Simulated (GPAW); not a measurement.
# O K-edge XANES of KBiO3 (Pm-3m)

Aim: the near-edge shape at the O K edge of KBiO3 (Pm-3m), and what the core hole does to it.

Program: GPAW 26.7.0. Level of theory: X-ray absorption from dipole matrix elements to empty bands, plane-wave PAW LDA, without spin-orbit coupling. Results are calculated unless marked as measured.

This is a report of a sequence of runs, with most program output left out.

### 1. The structure

Symmetry: Pm-3m, No. 221, cubic system. The conventional cell has a = 4.284 Å, b = 4.284 Å, c = 4.284 Å, α = 90.00°, β = 90.00°, γ = 90.00°. Bi has 6 O at 2.14 Å nearest. Nearest to K lie 12 O at 3.03 Å. Nearest to O lie 2 Bi at 2.14 Å and 4 K at 3.03 Å. Farther neighbours and most contacts between anions are not listed.

Coordinates:

```
Bi K O
1.0
     4.28420    0.00000    0.00000
     0.00000    4.28420    0.00000
     0.00000    0.00000    4.28420
Bi K O
1 1 3
Direct
  0.50000 0.50000 0.50000
  0.00000 0.00000 0.00000
  0.00000 0.50000 0.50000
  0.50000 0.00000 0.50000
  0.50000 0.50000 0.00000
```

### 2. Ground state of the crystal

The ground state comes first: it tells whether the system has a gap, which decides how the excited electron is treated.

Input file scf.py:

```python
import numpy as np
from ase import Atoms
from ase.parallel import parprint, paropen
from gpaw import GPAW, PW, FermiDirac, Mixer, MixerDif, setup_paths
from gpaw.test import gen
setup_paths.insert(0, '.')
gen('O', name='nch1s', xcname='LDA', corehole=(1, 0, 0), write_xml=True)
from gpaw.mpi import world
world.barrier()

atoms = Atoms('BiKO3',
    cell=[[4.284204, 0, 0],
     [0, 4.284204, 0],
     [0, 0, 4.284204]],
    scaled_positions=[[0.5, 0.5, 0.5],
     [0, 0, 0],
     [0, 0.5, 0.5],
     [0.5, 0, 0.5],
     [0.5, 0.5, 0]],
    pbc=True)
atoms.calc = calc = GPAW(legacy_gpaw=True, mode=PW(500), xc='LDA', setups={2: 'nch1s'},
    kpts={'size': (6, 6, 6), 'gamma': True}, occupations=FermiDirac(0.05),
    charge=0, mixer=Mixer(0.1, 5, 50), maxiter=150,
    convergence={'density': 0.0001}, txt='scf.txt')
energy = atoms.get_potential_energy() + calc.get_reference_energy()
ef = calc.get_fermi_level()
out = dict(energy=energy, fermi=ef, forces=atoms.get_forces().tolist())
parprint(f'all-electron energy {energy:.4f} eV, Fermi level {ef:.4f} eV')
ev = np.array([[calc.get_eigenvalues(k, s) for k in range(len(calc.get_ibz_k_points()))] for s in range(calc.get_number_of_spins())])
out['homo'], out['lumo'], out['counts'] = ev[ev < ef].max(), ev[ev > ef].min(), sorted(set((ev < ef).sum((0, 2)).tolist()))
out['filled'] = (ev[:, 0] < ef).sum(1).tolist()
import json
with paropen('out.json', 'w') as f:
    json.dump(out, f)
```

Run with:

```
OMP_NUM_THREADS=1 mpirun -n 4 gpaw python scf.py
```

The job ended after 12 s (4 MPI ranks of Arm Neoverse V2, shared host; peak memory 0.2 GiB; 46 s of CPU time).

The mesh shows no gap, so the system is treated as a metal and the core electron is put at the Fermi level (neutral cell).

### 3. Spectrum without a core hole, O atom 3

Without a hole the spectrum is the empty density of states of the right symmetry on the absorber, weighted by matrix elements. It needs only the small cell and serves as the baseline. The data set with a hole of occupation 0 only carries the core orbital.

The absorber has 2 Bi at 2.14 Å (linear, site symmetry 4/mmm).

Input file xas.py:

```python
import numpy as np
from ase import Atoms
from ase.parallel import parprint, paropen
from gpaw import GPAW, PW, FermiDirac, Mixer, MixerDif, setup_paths
from gpaw.test import gen
setup_paths.insert(0, '.')
gen('O', name='nch1s', xcname='LDA', corehole=(1, 0, 0), write_xml=True)
from gpaw.mpi import world
world.barrier()

atoms = Atoms('BiKO3',
    cell=[[4.284204, 0, 0],
     [0, 4.284204, 0],
     [0, 0, 4.284204]],
    scaled_positions=[[0.5, 0.5, 0.5],
     [0, 0, 0],
     [0, 0.5, 0.5],
     [0.5, 0, 0.5],
     [0.5, 0.5, 0]],
    pbc=True)
atoms.calc = calc = GPAW(legacy_gpaw=True, mode=PW(500), xc='LDA', setups={2: 'nch1s'},
    kpts={'size': (8, 8, 8), 'gamma': True}, occupations=FermiDirac(0.1),
    charge=0, mixer=Mixer(0.1, 5, 50), maxiter=150,
    convergence={'density': 0.0001}, txt='scf.txt')
energy = atoms.get_potential_energy() + calc.get_reference_energy()
ef = calc.get_fermi_level()
out = dict(energy=energy, fermi=ef, forces=atoms.get_forces().tolist())
parprint(f'all-electron energy {energy:.4f} eV, Fermi level {ef:.4f} eV')
ev = np.array([[calc.get_eigenvalues(k, s) for k in range(len(calc.get_ibz_k_points()))] for s in range(calc.get_number_of_spins())])
out['homo'], out['lumo'], out['counts'] = ev[ev < ef].max(), ev[ev > ef].min(), sorted(set((ev < ef).sum((0, 2)).tolist()))
out['filled'] = (ev[:, 0] < ef).sum(1).tolist()

from ase.units import Ha
from gpaw.xas import dipole_matrix_elements
nb = int(calc.get_number_of_electrons() / 2) + 50
top, nb = nb, nb + 8 + nb // 12
nscf = calc.fixed_density(kpts={'size': (7, 7, 7), 'gamma': True}, nbands=nb,
    convergence={'bands': top, 'eigenstates': 1e-5}, maxiter=60, txt='nscf.txt')
cell = atoms.cell.array
ops = [cell.T @ U.T @ np.linalg.inv(cell.T) for U in nscf.wfs.kd.symmetry.op_scc]
E = np.arange(-25, 34, 0.1)
fwhm = np.interp(E, [4, 25], [0.9, 3.5])
Y, X, zero, highest = 0, 0, 1e9, 1e9
for spin in range(nscf.get_number_of_spins()):
    wfs = nscf.wfs
    A = dipole_matrix_elements(wfs.setups[2])
    eps = np.zeros((wfs.kd.nibzkpts, nb))
    d = np.zeros((3, A.shape[1], wfs.kd.nibzkpts, nb), complex)
    for kpt in wfs.kpt_u:
        if kpt.s == spin and 2 in kpt.P_ani:
            eps[kpt.k] = kpt.eps_n * Ha
            d[:, :, kpt.k] = (kpt.weight * wfs.nspins / 2) ** 0.5 * np.inner(A, kpt.P_ani[2])
    world.sum(eps)
    world.sum(d)
    T = np.einsum('amkn,bmkn->abkn', d, d.conj()).real
    T = sum(np.einsum('ai,ijkn,bj->abkn', R, T, R) for R in ops) / len(ops)
    empty = eps > ef
    zero, highest = min(zero, eps[empty].min()), min(highest, eps[:, top - 1].min())
    lines = [(eps, T, empty)] if spin == 0 else lines + [(eps, T, empty)]
for eps, T, empty in lines:
    f = np.einsum('aakn->akn', T).reshape(3, -1)
    x = eps.ravel() - zero
    w = np.interp(x, E, fwhm) / 2.35482
    g = np.exp(-0.5 * ((E[:, None] - x) / w) ** 2) / (w * (2 * np.pi) ** 0.5)
    Y = Y + (f * empty.ravel()) @ g.T
    X = X + (f * ~empty.ravel()) @ g.T
out.update(E=E.round(2).tolist(), xas=Y.tolist(), xes=X.tolist(), zero=zero, valid=highest - zero, nk=len(eps), nb=nb)
for i in range(0, len(E), 10):
    parprint(f'{E[i]:7.2f}', *(f'{v:10.3e}' for v in Y[:, i]))
import json
with paropen('out.json', 'w') as f:
    json.dump(out, f)
```

Run with:

```
OMP_NUM_THREADS=1 mpirun -n 4 gpaw python xas.py
```

Run time: 36 s. Hardware: 4 MPI ranks; peak memory 0.29 GiB.

The O K spectrum, O atom 3, no core hole (energy from the lowest empty level; intensity scaled to a mean of 1 over the first 20 eV):

| E (eV) | intensity |
| --- | --- |
| -2.0 | 0.00 |
| -1.5 | 0.00 |
| -1.0 | 0.01 |
| -0.5 | 0.13 |
| 0.0 | 0.58 |
| 0.5 | 0.73 |
| 1.0 | 0.85 |
| 1.5 | 1.26 |
| 2.0 | 1.39 |
| 2.5 | 1.01 |
| 3.0 | 0.83 |
| 3.5 | 0.41 |
| 4.0 | 0.11 |
| 4.5 | 0.03 |
| 5.0 | 0.07 |
| 5.5 | 0.27 |
| 6.0 | 0.66 |
| 6.5 | 1.19 |
| 7.0 | 1.61 |
| 7.5 | 1.76 |
| 8.0 | 1.92 |
| 8.5 | 2.31 |
| 9.0 | 2.67 |
| 9.5 | 2.58 |
| 10.0 | 2.16 |
| 10.5 | 1.84 |
| 11.0 | 1.61 |
| 11.5 | 1.35 |
| 12.0 | 1.13 |
| 12.5 | 1.00 |
| 13.0 | 0.91 |
| 13.5 | 0.76 |
| 14.0 | 0.56 |
| 14.5 | 0.39 |
| 15.0 | 0.29 |
| 15.5 | 0.29 |
| 16.0 | 0.34 |
| 16.5 | 0.42 |
| 17.0 | 0.52 |
| 17.5 | 0.61 |
| 18.0 | 0.71 |
| 18.5 | 0.81 |
| 19.0 | 0.89 |
| 19.5 | 0.93 |
| 20.0 | 0.92 |
| 20.5 | 0.85 |
| 21.0 | 0.75 |
| 21.5 | 0.65 |
| 22.0 | 0.57 |
| 22.5 | 0.53 |
| 23.0 | 0.51 |
| 23.5 | 0.52 |
| 24.0 | 0.53 |
| 24.5 | 0.55 |
| 25.0 | 0.59 |
| 25.5 | 0.64 |
| 26.0 | 0.70 |
| 26.5 | 0.78 |
| 27.0 | 0.86 |
| 27.5 | 0.94 |
| 28.0 | 1.01 |
| 28.5 | 1.07 |
| 29.0 | 1.11 |
| 29.5 | 1.14 |
| 30.0 | 1.16 |
| 30.5 | 1.17 |
| 31.0 | 1.18 |
| 31.5 | 1.17 |
| 32.0 | 1.14 |

Main maxima below 24 eV (height): 1.9 eV (1.41), 9.2 eV (2.70) and 19.6 eV (0.93). A K edge sees empty p states on the absorber.

The same matrix elements for filled bands give the O K emission of O atom 3 (ground-state approximation; energy from the lowest empty level, largest value 1):

```
E (eV)  emission
-24.00      0.00
-23.25      0.00
-22.50      0.00
-21.75      0.00
-21.00      0.00
-20.25      0.00
-19.50      0.00
-18.75      0.00
-18.00      0.00
-17.25      0.00
-16.50      0.00
-15.75      0.00
-15.00      0.00
-14.25      0.00
-13.50      0.00
-12.75      0.00
-12.00      0.00
-11.25      0.00
-10.50      0.01
 -9.75      0.02
 -9.00      0.02
 -8.25      0.02
 -7.50      0.01
 -6.75      0.01
 -6.00      0.01
 -5.25      0.08
 -4.50      0.14
 -3.75      0.10
 -3.00      0.13
 -2.25      0.36
 -1.50      0.67
 -0.75      0.97
  0.00      0.32
  0.75      0.01
  1.50      0.00
  2.25      0.00
  3.00      0.00
```

Emission maxima: -4.2 eV (0.15) and -0.8 eV (1.00).

### 4. Supercell without a hole, the energy reference

The photon energy needs a difference of total energies, so the cell and mesh of the coming hole run are first run without a hole.

scf.py: that of step 2 with these lines changed.

```diff
@@ -10,14 +10,29 @@
 
-atoms = Atoms('BiKO3',
-    cell=[[4.284204, 0, 0],
-     [0, 4.284204, 0],
-     [0, 0, 4.284204]],
-    scaled_positions=[[0.5, 0.5, 0.5],
+atoms = Atoms('Bi4K4O12',
+    cell=[[4.284204, 4.284204, 4.284204],
+     [-4.284204, 4.284204, -4.284204],
+     [-4.284204, 4.284204, 4.284204]],
+    scaled_positions=[[0.5, 0, 0],
+     [0, 0.5, 0],
+     [0.5, 0.5, 0.5],
+     [0, 0, 0.5],
      [0, 0, 0],
+     [0.5, 0.5, 0],
      [0, 0.5, 0.5],
      [0.5, 0, 0.5],
-     [0.5, 0.5, 0]],
+     [0.25, 0, 0.25],
+     [0.75, 0.5, 0.25],
+     [0.25, 0.5, 0.75],
+     [0.75, 0, 0.75],
+     [0.25, 0.75, 0],
+     [0.75, 0.25, 0],
+     [0.25, 0.25, 0.5],
+     [0.75, 0.75, 0.5],
+     [0.5, 0.25, 0.75],
+     [0, 0.75, 0.75],
+     [0.5, 0.75, 0.25],
+     [0, 0.25, 0.25]],
     pbc=True)
-atoms.calc = calc = GPAW(legacy_gpaw=True, mode=PW(500), xc='LDA', setups={2: 'nch1s'},
-    kpts={'size': (6, 6, 6), 'gamma': True}, occupations=FermiDirac(0.05),
+atoms.calc = calc = GPAW(legacy_gpaw=True, mode=PW(500), xc='LDA', setups={8: 'nch1s'},
+    kpts={'size': (4, 4, 4), 'gamma': True}, occupations=FermiDirac(0.1),
     charge=0, mixer=Mixer(0.1, 5, 50), maxiter=150,
```

Run with:

```
OMP_NUM_THREADS=1 mpirun -n 4 gpaw python scf.py
```

Run time: 2.1 min. Hardware: 4 MPI ranks; peak memory 0.45 GiB.

Reference energy: -2427967.181 eV with the cores included.

### 5. Spectrum with XCH, O atom 3

The holes are 7.4 Å apart. In GPAW the data set carries the hole's charge, so charge=0 means a charged cell and charge=-1 a neutral one. The excited electron is kept in the cell, where it fills the lowest empty states and screens the hole. After the field has converged, empty bands are computed with the density fixed and the dipole matrix elements are summed.

xas.py: that of step 3 with these lines changed.

```diff
@@ -6,3 +6,3 @@
 setup_paths.insert(0, '.')
-gen('O', name='nch1s', xcname='LDA', corehole=(1, 0, 0), write_xml=True)
+gen('O', name='fch1s', xcname='LDA', corehole=(1, 0, 1), write_xml=True)
 from gpaw.mpi import world
@@ -10,15 +10,30 @@
 
-atoms = Atoms('BiKO3',
-    cell=[[4.284204, 0, 0],
-     [0, 4.284204, 0],
-     [0, 0, 4.284204]],
-    scaled_positions=[[0.5, 0.5, 0.5],
+atoms = Atoms('Bi4K4O12',
+    cell=[[4.284204, 4.284204, 4.284204],
+     [-4.284204, 4.284204, -4.284204],
+     [-4.284204, 4.284204, 4.284204]],
+    scaled_positions=[[0.5, 0, 0],
+     [0, 0.5, 0],
+     [0.5, 0.5, 0.5],
+     [0, 0, 0.5],
      [0, 0, 0],
+     [0.5, 0.5, 0],
      [0, 0.5, 0.5],
      [0.5, 0, 0.5],
-     [0.5, 0.5, 0]],
+     [0.25, 0, 0.25],
+     [0.75, 0.5, 0.25],
+     [0.25, 0.5, 0.75],
+     [0.75, 0, 0.75],
+     [0.25, 0.75, 0],
+     [0.75, 0.25, 0],
+     [0.25, 0.25, 0.5],
+     [0.75, 0.75, 0.5],
+     [0.5, 0.25, 0.75],
+     [0, 0.75, 0.75],
+     [0.5, 0.75, 0.25],
+     [0, 0.25, 0.25]],
     pbc=True)
-atoms.calc = calc = GPAW(legacy_gpaw=True, mode=PW(500), xc='LDA', setups={2: 'nch1s'},
-    kpts={'size': (8, 8, 8), 'gamma': True}, occupations=FermiDirac(0.1),
-    charge=0, mixer=Mixer(0.1, 5, 50), maxiter=150,
+atoms.calc = calc = GPAW(legacy_gpaw=True, mode=PW(500), xc='LDA', setups={8: 'fch1s'},
+    kpts={'size': (4, 4, 4), 'gamma': True}, occupations=FermiDirac(0.1),
+    charge=-1, mixer=Mixer(0.1, 5, 50), maxiter=150,
     convergence={'density': 0.0001}, txt='scf.txt')
@@ -34,5 +49,5 @@
 from gpaw.xas import dipole_matrix_elements
-nb = int(calc.get_number_of_electrons() / 2) + 50
+nb = int(calc.get_number_of_electrons() / 2) + 189
 top, nb = nb, nb + 8 + nb // 12
-nscf = calc.fixed_density(kpts={'size': (7, 7, 7), 'gamma': True}, nbands=nb,
+nscf = calc.fixed_density(kpts={'size': (5, 5, 5), 'gamma': True}, nbands=nb,
     convergence={'bands': top, 'eigenstates': 1e-5}, maxiter=60, txt='nscf.txt')
@@ -40,3 +55,3 @@
 ops = [cell.T @ U.T @ np.linalg.inv(cell.T) for U in nscf.wfs.kd.symmetry.op_scc]
-E = np.arange(-25, 34, 0.1)
+E = np.arange(-6, 34, 0.1)
 fwhm = np.interp(E, [4, 25], [0.9, 3.5])
@@ -45,3 +60,3 @@
     wfs = nscf.wfs
-    A = dipole_matrix_elements(wfs.setups[2])
+    A = dipole_matrix_elements(wfs.setups[8])
     eps = np.zeros((wfs.kd.nibzkpts, nb))
@@ -49,5 +64,5 @@
     for kpt in wfs.kpt_u:
-        if kpt.s == spin and 2 in kpt.P_ani:
+        if kpt.s == spin and 8 in kpt.P_ani:
             eps[kpt.k] = kpt.eps_n * Ha
-            d[:, :, kpt.k] = (kpt.weight * wfs.nspins / 2) ** 0.5 * np.inner(A, kpt.P_ani[2])
+            d[:, :, kpt.k] = (kpt.weight * wfs.nspins / 2) ** 0.5 * np.inner(A, kpt.P_ani[8])
     world.sum(eps)
```

Run with:

```
OMP_NUM_THREADS=1 mpirun -n 4 gpaw python xas.py
```

It took 12 min on 4 MPI ranks; peak memory 0.93 GiB.

The O K spectrum, O atom 3, excited-electron core hole (neutral cell) (energy from the lowest empty level; intensity scaled to a mean of 1 over the first 20 eV):

```csv
E (eV),intensity
-2.0,0.00
-1.5,0.00
-1.0,0.00
-0.5,0.07
0.0,0.32
0.5,0.85
1.0,1.27
1.5,0.99
2.0,0.59
2.5,0.31
3.0,0.20
3.5,0.09
4.0,0.04
4.5,0.08
5.0,0.39
5.5,1.13
6.0,2.17
6.5,2.69
7.0,2.45
7.5,2.30
8.0,2.48
8.5,2.48
9.0,2.04
9.5,1.49
10.0,1.22
10.5,1.12
11.0,1.01
11.5,0.89
12.0,0.81
12.5,0.73
13.0,0.61
13.5,0.45
14.0,0.32
14.5,0.27
15.0,0.31
15.5,0.40
16.0,0.54
16.5,0.68
17.0,0.81
17.5,0.92
18.0,1.00
18.5,1.05
19.0,1.06
19.5,1.03
20.0,0.94
20.5,0.82
21.0,0.72
21.5,0.65
22.0,0.63
22.5,0.65
23.0,0.68
23.5,0.72
24.0,0.78
24.5,0.85
25.0,0.94
25.5,1.05
26.0,1.17
26.5,1.28
27.0,1.37
27.5,1.45
28.0,1.50
28.5,1.52
29.0,1.53
29.5,1.51
30.0,1.47
30.5,1.40
31.0,1.32
31.5,1.24
32.0,1.15
```

Main maxima below 24 eV (height): 1.0 eV (1.27), 6.5 eV (2.69), 8.3 eV (2.53) and 18.9 eV (1.06). 

The total-energy difference is 531.43 eV. One term is added: -8.83 eV, since the hole is spin-paired here and a spin-polarised one costs that much less in the free atom (computed apart). The photon energy is then 522.60 eV. The functional leaves an error in such absolute values: in the free atom LDA prices this hole 4.1 eV below PBE (computed apart), and PBE is itself good to a few eV.

### 6. Reference energy of the cell

The cell and mesh change for the next run, so it gets a reference energy of its own.

Input file scf.py:

```python
import numpy as np
from ase import Atoms
from ase.parallel import parprint, paropen
from gpaw import GPAW, PW, FermiDirac, Mixer, MixerDif, setup_paths
from gpaw.test import gen
setup_paths.insert(0, '.')
gen('O', name='nch1s', xcname='LDA', corehole=(1, 0, 0), write_xml=True)
from gpaw.mpi import world
world.barrier()

atoms = Atoms('BiKO3',
    cell=[[4.284204, 0, 0],
     [0, 4.284204, 0],
     [0, 0, 4.284204]],
    scaled_positions=[[0.5, 0.5, 0.5],
     [0, 0, 0],
     [0, 0.5, 0.5],
     [0.5, 0, 0.5],
     [0.5, 0.5, 0]],
    pbc=True)
atoms.calc = calc = GPAW(legacy_gpaw=True, mode=PW(500), xc='LDA', setups={2: 'nch1s'},
    kpts={'size': (6, 6, 6), 'gamma': True}, occupations=FermiDirac(0.1),
    charge=0, mixer=Mixer(0.1, 5, 50), maxiter=150,
    convergence={'density': 0.0001}, txt='scf.txt')
energy = atoms.get_potential_energy() + calc.get_reference_energy()
ef = calc.get_fermi_level()
out = dict(energy=energy, fermi=ef, forces=atoms.get_forces().tolist())
parprint(f'all-electron energy {energy:.4f} eV, Fermi level {ef:.4f} eV')
ev = np.array([[calc.get_eigenvalues(k, s) for k in range(len(calc.get_ibz_k_points()))] for s in range(calc.get_number_of_spins())])
out['homo'], out['lumo'], out['counts'] = ev[ev < ef].max(), ev[ev > ef].min(), sorted(set((ev < ef).sum((0, 2)).tolist()))
out['filled'] = (ev[:, 0] < ef).sum(1).tolist()
import json
with paropen('out.json', 'w') as f:
    json.dump(out, f)
```

Run with:

```
OMP_NUM_THREADS=1 mpirun -n 4 gpaw python scf.py
```

It took 10 s on 4 MPI ranks; peak memory 0.2 GiB; 42 s of CPU time.

[end of part 1 of 2]

[Logs are printed without paths, hosts, clocks, repeated set-up lines and the standing remarks that a program may print on its own settings, such as how far it seeks lower states.]

[Hosts, paths, dates, database ids (printed as entryN), source tags and the programs' standing remarks are cut or masked in the printed files.]

[Lists of maxima count a maximum above −3 eV only where it reaches 4 % of the highest in the window and stands out from its surroundings by 2 % of it (1.5 % where it reaches 55 %); shoulders and weaker maxima are passed over, and of the rest the first, up to two pre-edge ones and the few strongest are named.]
